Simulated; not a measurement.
# LuSe (Fm-3m): heat capacity C_V against temperature, fitted and tested on a withheld row

System: LuSe (Fm-3m), 1 Lu and 1 Se in the cell. Cell as run: a = 3.925, b = 3.925, c = 3.925 Å, angles 60.0, 60.0, 60.0°, 2 atoms. From the study “Lattice dynamics of LuSe (Fm-3m)”.

Method: DFT PBEsol, scalar-relativistic, plane waves, PAW; PAW set soft_1. Settings shared by all rows: cutoff 420 eV, 16×16×16 k-mesh, 4×4×4 q-mesh, Methfessel-Paxton occupations, smearing width 0.2 eV, PAW set soft 1. The phonon runs are without spin polarisation, although the cell has an odd electron count. Spin-orbit coupling is left out, which can matter for the heavy elements here. These are harmonic frequencies at zero temperature: anharmonic shifts, linewidths and thermal expansion are left out.

Harmonic thermodynamic functions per atom, from the density of states. Interpolated from a 4×4×4 q mesh.

Results; the value marked ? is withheld:

```
temperature (K)  heat capacity C_V (J/mol-atom/K)
              0                              0.00
             50                             11.24
            100                             18.68
            200                             23.00
            300                             24.04
            400                             24.43
            500                                 ?
            600                             24.71
            700                             24.77
            800                             24.81
            900                             24.84
           1000                             24.86
```

Q: What heat capacity C_V should the row at temperature = 500 K hold? Fit a suitable law to the other rows.

**Law.** At high temperature the harmonic heat capacity approaches 3R as C_V = 3R (1 − Θ²/20T² + b/T⁴), a parabola in 1/T², with Θ the second-moment Debye temperature. Only rows above 0.85 × 3R are used. In symbols, C_V = c0 + c1 w + c2 w², w = 10⁴/T², with heat capacity C_V in J/mol-atom/K.

**Fit.** Least squares on 8 rows gives c0 = 24.9419, c1 = -8.3807 and c2 = 2.4516.

| temperature (K) | w | computed | fit | computed − fit |
| --- | --- | --- | --- | --- |
| 200 | 0.25 | 23.00 | 23.000 | 0.000 |
| 300 | 0.11111 | 24.04 | 24.041 | -0.001 |
| 400 | 0.0625 | 24.43 | 24.428 | 0.002 |
| 600 | 0.027778 | 24.71 | 24.711 | -0.001 |
| 700 | 0.020408 | 24.77 | 24.772 | -0.002 |
| 800 | 0.015625 | 24.81 | 24.812 | -0.002 |
| 900 | 0.012346 | 24.84 | 24.839 | 0.001 |
| 1000 | 0.01 | 24.86 | 24.858 | 0.002 |

The intercept, 24.94, stands against 3R = 24.94 J/(mol K). From the linear term, Θ = √(−20 × 10⁴ c1 / c0) = 259 K.

**Prediction.** At temperature = 500 K, w = 0.04, so the law predicts 24.611 J/mol-atom/K. The computed value is 24.61 J/mol-atom/K, within one unit of its last digit of the prediction. The row lies between fitted rows, so this is an interpolation. The miss is of the size of the rounding of the printed values.

The run (DFPT phonons, PBEsol, LuSe, 2 atoms, k-mesh 16×16×16, cutoff 420 eV, q-mesh 4×4×4) took 19 min on 4 threads of Intel Xeon 6975P-C (Granite Rapids), shared host.

[Logs are printed without paths, hosts, clocks, repeated set-up lines and the standing remarks that a program may print on its own settings, such as how far it seeks lower states.]

[Hosts, paths, dates, database ids (printed as entryN), source tags and the programs' standing remarks are cut or masked in the printed files.]
